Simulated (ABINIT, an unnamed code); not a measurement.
# How the form of the self-energy moves the gap of Sr2GaSbO6 (Fm-3m)

Wanted: the gap of Sr2GaSbO6 (Fm-3m) under several approximations, with cost.

Main program and level: ABINIT 10.8.3; LDA and many-body steps on it, plane waves.

### 1. Set-up

It takes space group Fm-3m (No. 225, cubic). The conventional cell has a = 7.977 Å, b = 7.977 Å, c = 7.977 Å, α = 90.00°, β = 90.00°, γ = 90.00°. Sr has 12 O at 2.82 Å nearest. Nearest to Ga lie 6 O at 2.00 Å. Nearest to Sb lie 6 O at 1.99 Å. Nearest to O lie 1 Sb at 1.99 Å and 1 Ga at 2.00 Å and 4 Sr at 2.82 Å. Farther neighbours and most contacts between anions are not listed.

The cell and positions are those that the Materials Project relaxed with its own functionals (PBE, PBE+U or r2SCAN), kept fixed. Spin-orbit coupling is left out unless a step names it.

### 2. Empty states on the mesh, 2×2×2 mesh, 280 bands

This step: ABINIT 10.8.3; DFT, LDA, plane waves, norm-conserving pseudopotentials.

The sums over transitions need many empty states on a uniform mesh; this step solves for them.

Input file run.abi:

```
acell 3*1.0 Angstrom
rprim 
  -0.000000000000 3.988719000000 3.988719000000
  3.988719000000 0.000000000000 3.988719000000
  3.988719000000 3.988719000000 0.000000000000
ntypat 4
znucl 38 31 51 8
natom 10
typat 1 1 2 3 4 4 4 4 4 4
xred 
  0.250000000000 0.250000000000 0.250000000000
  0.750000000000 0.750000000000 0.750000000000
  0.000000000000 0.000000000000 0.000000000000
  0.500000000000 0.500000000000 0.500000000000
  0.749888000000 0.250112000000 0.749888000000
  0.250112000000 0.250112000000 0.749888000000
  0.749888000000 0.749888000000 0.250112000000
  0.749888000000 0.250112000000 0.250112000000
  0.250112000000 0.749888000000 0.250112000000
  0.250112000000 0.749888000000 0.749888000000
pp_dirpath "pseudos"
pseudos "Sr.upf, Ga.upf, Sb.upf, O.upf"
ecut 45
ngkpt 2 2 2
nshiftk 1
shiftk 0 0 0
kptopt 1
chksymbreak 0
iscf -2
irdden 1
istwfk *1
nband 280
nbdbuf 24
tolwfr 1e-09
nstep 60
prtvol 0
indata_prefix "in"
outdata_prefix "out"
tmpdata_prefix "tmp"
```

Started as:

```bash
$ OMP_NUM_THREADS=1 mpirun -n 4 abinit run.abi > log
```

Numbers of over 12 decimals in the logs are rounded to 6 here.

The log of the run:

```text
.Version 10.8.3 of ABINIT. v10.8.2 released Aug 2026.

 Symmetries : space group Fm -3 m (#225); Bravais cF (face-center cubic)
[... echo of the input left out ...]
== DATASET  1 ==================================================================
-   mpi_nproc: 4, omp_nthreads: 1 (-1 if OMP is not activated)
-    --> not optimal distribution: autoparal keyword recommended in input file <--

--- !DatasetInfo
iteration_state: {dtset: 1, }
dimensions: {natom: 10, nkpt: 3, mband: 280, nsppol: 1, nspinor: 1, nspden: 1, mpw: 12390, }
cutoff_energies: {ecut:  45.0, pawecutdg:  -1.0, }
[...]
2.90731    2.90731    2.91959    2.94550    2.94550    2.94550    2.99902    2.99905
   2.99978    3.00590    3.00599    3.00719    3.01218    3.01224    3.01243    3.01984
 prteigrs : prtvol=0 or 1, do not print more k-points.

== END DATASET(S) ==============================================================
================================================================================

 -outvars: echo values of variables after computation  --------
            nband         280
             nkpt           3
          spgroup         225
 [... the other variables as echoed above ...]

 Calculation completed.
```

Elapsed: 8.2 min, on 4 MPI ranks of Arm Neoverse N1, shared host; peak memory 0.6 GiB.

Numbers from this step:

| Property | Result |
| --- | --- |
| gap | 0.5595 eV |
| k of the valence top | 0, 0, 0 |
| k of the conduction bottom | 0, 0, 0 |
| least direct gap | 0.5595 eV |
| k points computed | 3 |
| lowest point of the top converged band, above the valence top | 71.4421 eV |

On this mesh the gap is 0.559 eV.

The density comes from a self-consistent run that is not shown.

### 3. Screening, 2×2×2 mesh, 134 bands, screening to 114.3 eV

The RPA dielectric matrix is built and inverted for each q.

This step: RPA screening on LDA, plane waves, norm-conserving pseudopotentials.

Edit run.abi of step 2 so:

```diff
@@ -28,10 +28,11 @@
 chksymbreak 0
-iscf -2
-irdden 1
 istwfk *1
-nband 280
-nbdbuf 24
-tolwfr 1e-09
-nstep 60
-prtvol 0
+occopt 1
+irdwfk 1
+optdriver 3
+nband 134
+ecuteps 4.2
+inclvkb 2
+awtr 1
+symchi 1
 indata_prefix "in"
```

The log of the run:

```text
.Version 10.8.3 of ABINIT. v10.8.2 released Aug 2026.

 Symmetries : space group Fm -3 m (#225); Bravais cF (face-center cubic)
[... echo of the input left out ...]
== DATASET  1 ==================================================================
-   mpi_nproc: 4, omp_nthreads: 1 (-1 if OMP is not activated)

--- !DatasetInfo
iteration_state: {dtset: 1, }
dimensions: {natom: 10, nkpt: 3, mband: 134, nsppol: 1, nspinor: 1, nspden: 1, mpw: 12390, }
cutoff_energies: {ecut:  45.0, pawecutdg:  -1.0, }
electrons: {nelect:   1.00000000E+02, charge:   0.00000000E+00, occopt:   1.00000000E+00, tsmear:   1.00000000E-02, }

 SCREENING: Calculation of the susceptibility and dielectric matrices

 Based on a program developped by R.W. Godby, V. Olevano, G. Onida, and L. Reining.
 Incorporated in ABINIT by V. Olevano, G.-M. Rignanese, and M. Torrent.
.Using double precision arithmetic ; gwpc =  8

[... cell and pseudopotentials left out ...]
--------------------------------------------------------------------------------

 ==== K-mesh for the wavefunctions ====
 Number of points in the irreducible wedge :     3
[... list of points left out ...]
 Together with 48 symmetry operations and time-reversal symmetry
 yields     8 points in the full Brillouin Zone.

 ==== Q-mesh for the screening function ====
 Number of points in the irreducible wedge :     3
[... list of points left out ...]
 Together with 48 symmetry operations and time-reversal symmetry
 yields     8 points in the full Brillouin Zone.

 setmesh: FFT mesh size selected  =    45x   45x   45
          total number of points  =        91125

 vcoul_init : cutoff-mode = AUXILIARY_FUNCTION
 q-points for optical limit:   1
     1)      0.000010    0.000020    0.000030

- screening: taking advantage of time-reversal symmetry
- Maximum band index for partially occupied states nbvw = 50
- Remaining bands to be divided among processors   nbcw = 84
- Number of bands treated by each node ~21

 Number of electrons calculated from density =  100.0000; Expected =  100.0000
 average of density, n =  0.116754
 r_s =    1.2692
 omega_plasma =   32.9604 [eV]

 calculating chi0 at frequencies [eV] :
  1    0.000000E+00    0.000000E+00
  2    0.000000E+00    3.296037E+01

--------------------------------------------------------------------------------
  q-point number  1        q = ( 0.000000, 0.000000, 0.000000) [r.l.u.]
--------------------------------------------------------------------------------
[... chi0 elements left out ...]
 For q-point:  0.000010 0.000020 0.000030
  dielectric constant =   9.4045
  dielectric constant without local fields =  10.0331

  Average fulfillment of the sum rule on Im[epsilon] for q-point    1 :     35.64  [%]
[... wings left out ...]
  q-point number  2        q = ( 0.500000, 0.000000, 0.000000) [r.l.u.]
--------------------------------------------------------------------------------
[... chi0 elements left out ...]
  Average fulfillment of the sum rule on Im[epsilon] for q-point    2 :     41.30  [%]

 [... 1 further q-points ...]
```

Elapsed: 3.1 min, on 4 MPI ranks; peak memory 2.4 GiB; 12 min of CPU time.

Numbers from this step:

```yaml
eps_infinity_with_local_fields_on_this_mesh_along_the_program_s_q_direction: 9.405
the_same_without_local_fields: 10.03
plasma_frequency: 32.96 eV
plane_waves_in_the_screening_matrix: 339
```

Local fields lower ε∞ by 6 %. On a Γ-centred mesh this coarse the value itself is usually too large, while a short band sum pulls it down.

### 4. G0W0, Godby-Needs plasmon pole

The self-energy is evaluated for the states that the input lists, and the levels follow from it, in one-shot runs by the linearised quasiparticle equation.

This step: G0W0 on LDA, plane waves, norm-conserving pseudopotentials.

Edit run.abi of step 3 so:

```diff
@@ -31,8 +31,15 @@
 irdwfk 1
-optdriver 3
+optdriver 4
 nband 134
+gwcalctyp 0
+ecutsigx 45
+symsigma 1
+nkptgw 1
+kptgw 
+  0.0000000000 0.0000000000 0.0000000000
+bdgw 
+  48 53
 ecuteps 4.2
-inclvkb 2
-awtr 1
-symchi 1
+irdscr 1
+ppmodel 1
 indata_prefix "in"
```

The log of the run:

```text
.Version 10.8.3 of ABINIT. v10.8.2 released Aug 2026.

 Symmetries : space group Fm -3 m (#225); Bravais cF (face-center cubic)
[... echo of the input left out ...]
== DATASET  1 ==================================================================
-   mpi_nproc: 4, omp_nthreads: 1 (-1 if OMP is not activated)

--- !DatasetInfo
iteration_state: {dtset: 1, }
dimensions: {natom: 10, nkpt: 3, mband: 134, nsppol: 1, nspinor: 1, nspden: 1, mpw: 12390, }
cutoff_energies: {ecut:  45.0, pawecutdg:  -1.0, }
electrons: {nelect:   1.00000000E+02, charge:   0.00000000E+00, occopt:   1.00000000E+00, tsmear:   1.00000000E-02, }

 SIGMA: Calculation of the GW corrections

 Based on a program developped by R.W. Godby, V. Olevano, G. Onida, and L. Reining.
 Incorporated in ABINIT by V. Olevano, G.-M. Rignanese, and M. Torrent.
.Using double precision arithmetic ; gwpc =  8

[... cell and pseudopotentials left out ...]
--------------------------------------------------------------------------------

 ==== K-mesh for the wavefunctions ====
 Number of points in the irreducible wedge :     3
[... list of points left out ...]
 Together with 48 symmetry operations and time-reversal symmetry
 yields     8 points in the full Brillouin Zone.

 ==== Q-mesh for screening function ====
 Number of points in the irreducible wedge :     3
[... list of points left out ...]
 Together with 48 symmetry operations and time-reversal symmetry
 yields     8 points in the full Brillouin Zone.

 vcoul_init : cutoff-mode = AUXILIARY_FUNCTION
 q-points for optical limit:   1
     1)      0.000010    0.000020    0.000030
 setmesh: FFT mesh size selected  =    72x   72x   72
          total number of points  =       373248

 Number of electrons calculated from density =  100.0000; Expected =  100.0000
 average of density, n =  0.116754
 r_s =    1.2692
 omega_plasma =   32.9604 [eV]

 === KS Band Gaps ===
  >>>> For spin  1
   Minimum direct gap =   0.5593 [eV], located at k-point      :   0.0000  0.0000  0.0000
   Fundamental gap    =   0.5593 [eV], Top of valence bands at :   0.0000  0.0000  0.0000
                                       Bottom of conduction at :   0.0000  0.0000  0.0000
 SIGMA fundamental parameters:
 PLASMON POLE MODEL  1
 number of plane-waves for SigmaX                12339
 number of plane-waves for SigmaC and W            339
 number of plane-waves for wavefunctions         12339
 number of bands                                   134
 number of independent spin polarizations            1
 number of spinorial components                      1
 number of k-points in IBZ                           3
 number of q-points in IBZ                           3
 number of symmetry operations                      48
 number of k-points in BZ                            8
 number of q-points in BZ                            8
 number of frequencies for dSigma/dE                 9
 frequency step for dSigma/dE [eV]                0.25
 number of omega for Sigma on real axis              0
 max omega for Sigma on real axis  [eV]           0.00
 zcut for avoiding poles [eV]                     0.10

 EPSILON^-1 parameters (SCR file):
 dimension of the eps^-1 matrix on file            339
 dimension of the eps^-1 matrix used               339
 number of plane-waves for wavefunctions         12339
 number of bands                                   134
 number of q-points in IBZ                           3
 number of frequencies                               2
 number of real frequencies                          1
 number of imag frequencies                          1

 matrix elements of self-energy operator (all in [eV])

 Perturbative Calculation

--- !SelfEnergy_ee
iteration_state: {dtset: 1, }
kpoint     : [   0.000,    0.000,    0.000, ]
spin       : 1
KS_gap     :    0.559
QP_gap     :    2.428
Delta_QP_KS:    1.869
data: !SigmaeeData |
     Band     E0 <VxcDFT>   SigX SigC(E0)      Z dSigC/dE  Sig(E)    E-E0       E
       48   6.461 -19.941 -25.149   5.328   0.783  -0.277 -19.847   0.094   6.554
       49   6.461 -19.941 -25.149   5.328   0.783  -0.277 -19.847   0.094   6.554
       50   6.461 -19.941 -25.149   5.328   0.783  -0.277 -19.847   0.094   6.554
       51   7.020 -17.718 -12.803  -2.557   0.832  -0.201 -15.755   1.963   8.982
       52  11.720 -10.800  -5.228  -3.570   0.859  -0.164  -9.081   1.719  13.440
       53  11.720 -10.800  -5.228  -3.570   0.859  -0.164  -9.081   1.719  13.440

== END DATASET(S) ==============================================================
================================================================================

 -outvars: echo values of variables after computation  --------
           etotal      0.0000000000E+00
            nband         134
             nkpt           3
          spgroup         225
 [... the other variables as echoed above ...]

 Calculation completed.
```

Run time: 25 s. Hardware: 4 MPI ranks; peak memory 2.2 GiB; 95 s of CPU time.

This step gave:

```yaml
g0w0_gap_on_the_points_computed: 2.428 eV
starting_gap_on_the_mesh: 0.5595 eV
k_of_the_valence_top: 0, 0, 0
k_of_the_conduction_bottom: 0, 0, 0
z_at_the_valence_top: 0.783
z_at_the_conduction_bottom: 0.832
least_direct_g0w0_gap_on_the_computed_points: 2.428 eV
```

The gap on the mesh goes from 0.56 eV to 2.43 eV, a correction of +1.87 eV.

### 5. G0W0, Engel-Farid plasmon pole

Edit run.abi of step 4 so:

```diff
@@ -43,3 +43,3 @@
 irdscr 1
-ppmodel 1
+ppmodel 4
 indata_prefix "in"
```

The log of the run:

```text
.Version 10.8.3 of ABINIT. v10.8.2 released Aug 2026.

 Symmetries : space group Fm -3 m (#225); Bravais cF (face-center cubic)
[... echo of the input left out ...]
== DATASET  1 ==================================================================
-   mpi_nproc: 4, omp_nthreads: 1 (-1 if OMP is not activated)

--- !DatasetInfo
iteration_state: {dtset: 1, }
dimensions: {natom: 10, nkpt: 3, mband: 134, nsppol: 1, nspinor: 1, nspden: 1, mpw: 12390, }
cutoff_energies: {ecut:  45.0, pawecutdg:  -1.0, }
electrons: {nelect:   1.00000000E+02, charge:   0.00000000E+00, occopt:   1.00000000E+00, tsmear:   1.00000000E-02, }

 SIGMA: Calculation of the GW corrections

 Based on a program developped by R.W. Godby, V. Olevano, G. Onida, and L. Reining.
 Incorporated in ABINIT by V. Olevano, G.-M. Rignanese, and M. Torrent.
.Using double precision arithmetic ; gwpc =  8

[... cell and pseudopotentials left out ...]
--------------------------------------------------------------------------------

 ==== K-mesh for the wavefunctions ====
 Number of points in the irreducible wedge :     3
[... list of points left out ...]
 Together with 48 symmetry operations and time-reversal symmetry
 yields     8 points in the full Brillouin Zone.

 ==== Q-mesh for screening function ====
 Number of points in the irreducible wedge :     3
[... list of points left out ...]
 Together with 48 symmetry operations and time-reversal symmetry
 yields     8 points in the full Brillouin Zone.

 vcoul_init : cutoff-mode = AUXILIARY_FUNCTION
 q-points for optical limit:   1
     1)      0.000010    0.000020    0.000030
 setmesh: FFT mesh size selected  =    72x   72x   72
          total number of points  =       373248

 Number of electrons calculated from density =  100.0000; Expected =  100.0000
[...]
number of k-points in BZ                            8
 number of q-points in BZ                            8
 number of frequencies for dSigma/dE                 9
 frequency step for dSigma/dE [eV]                0.25
 number of omega for Sigma on real axis              0
 max omega for Sigma on real axis  [eV]           0.00
 zcut for avoiding poles [eV]                     0.10

 EPSILON^-1 parameters (SCR file):
 dimension of the eps^-1 matrix on file            339
 dimension of the eps^-1 matrix used               339
 number of plane-waves for wavefunctions         12339
 number of bands                                   134
 number of q-points in IBZ                           3
 number of frequencies                               2
 number of real frequencies                          1
 number of imag frequencies                          1

 matrix elements of self-energy operator (all in [eV])

 Perturbative Calculation

--- !SelfEnergy_ee
iteration_state: {dtset: 1, }
kpoint     : [   0.000,    0.000,    0.000, ]
spin       : 1
KS_gap     :    0.559
QP_gap     :    2.337
Delta_QP_KS:    1.777
data: !SigmaeeData |
     Band     E0 <VxcDFT>   SigX SigC(E0)      Z dSigC/dE  Sig(E)    E-E0       E
       48   6.461 -19.941 -25.149   5.338   0.804  -0.243 -19.836   0.105   6.566
       49   6.461 -19.941 -25.149   5.338   0.804  -0.243 -19.836   0.105   6.566
       50   6.461 -19.941 -25.149   5.338   0.804  -0.243 -19.836   0.105   6.566
       51   7.020 -17.718 -12.803  -2.705   0.852  -0.174 -15.835   1.882   8.902
       52  11.720 -10.800  -5.228  -3.622   0.869  -0.151  -9.106   1.694  13.415
       53  11.720 -10.800  -5.228  -3.622   0.869  -0.151  -9.106   1.694  13.415

== END DATASET(S) ==============================================================
================================================================================

 -outvars: echo values of variables after computation  --------
           etotal      0.0000000000E+00
            nband         134
             nkpt           3
          spgroup         225
 [... the other variables as echoed above ...]

 Calculation completed.
```

Run time: 25 s. Hardware: 4 MPI ranks; peak memory 2.2 GiB; 1.7 min of CPU time.

This step gave:

```
G0W0 gap on the points computed              : 2.336 eV
starting gap on the mesh                     : 0.5595 eV
k of the valence top                         : 0, 0, 0
k of the conduction bottom                   : 0, 0, 0
Z at the valence top                         : 0.804
Z at the conduction bottom                   : 0.852
least direct G0W0 gap on the computed points : 2.336 eV
```

Against G0W0 in ABINIT (2×2×2 mesh, 134 bands, screening to 114.3 eV, Godby-Needs plasmon pole), the gap moves by −0.092 eV.

### 6. G0W0, Hybertsen-Louie plasmon pole

Edit run.abi of step 5 so:

```diff
@@ -43,3 +43,3 @@
 irdscr 1
-ppmodel 4
+ppmodel 2
 indata_prefix "in"
```

The log of the run:

```text
.Version 10.8.3 of ABINIT. v10.8.2 released Aug 2026.

 Symmetries : space group Fm -3 m (#225); Bravais cF (face-center cubic)
[... echo of the input left out ...]
== DATASET  1 ==================================================================
-   mpi_nproc: 4, omp_nthreads: 1 (-1 if OMP is not activated)

--- !DatasetInfo
iteration_state: {dtset: 1, }
dimensions: {natom: 10, nkpt: 3, mband: 134, nsppol: 1, nspinor: 1, nspden: 1, mpw: 12390, }
cutoff_energies: {ecut:  45.0, pawecutdg:  -1.0, }
[...]
51   7.020 -17.718 -12.803  -2.994   0.887  -0.128 -16.014   1.703   8.723
       52  11.720 -10.800  -5.228  -3.875   0.903  -0.108  -9.268   1.532  13.252
       53  11.720 -10.800  -5.228  -3.875   0.903  -0.108  -9.268   1.532  13.252

== END DATASET(S) ==============================================================
================================================================================

 -outvars: echo values of variables after computation  --------
           etotal      0.0000000000E+00
            nband         134
             nkpt           3
          spgroup         225
 [... the other variables as echoed above ...]

 Calculation completed.
```

It took 28 s on 4 MPI ranks; peak memory 2.2 GiB; 1.8 min of CPU time.

This step gave:

| Property | Result |
| --- | --- |
| G0W0 gap on the points computed | 2.474 eV |
| starting gap on the mesh | 0.5595 eV |
| k of the valence top | 0, 0, 0 |
| k of the conduction bottom | 0, 0, 0 |
| least direct G0W0 gap on the computed points | 2.474 eV |

Against G0W0 in ABINIT (2×2×2 mesh, 134 bands, screening to 114.3 eV, Godby-Needs plasmon pole), the gap moves by +0.046 eV.

[end of part 1 of 2]

[Paths, hosts, dates, memory and timing lines, banners, echoed tables and standing remarks are left out of the program output.]

[Logs are printed without paths, hosts, clocks, repeated set-up lines and the standing remarks that a program may print on its own settings, such as how far it seeks lower states.]

[Runs of the session that timed out or met a known fault of the program may be left out.]

[Hosts, paths, dates, database ids (printed as entryN), source tags and the programs' standing remarks are cut or masked in the printed files.]

[G0W0 gaps are taken among the corrected bands and points alone; a level outside them can change the order at an edge.]

[Where the unnamed code stands beside ABINIT at settings called matched, ABINIT's density can come from a denser mesh and the files from another edition; pairs whose starting gaps differed by over 0.03 eV were left out, so agreement reads better than it is.]
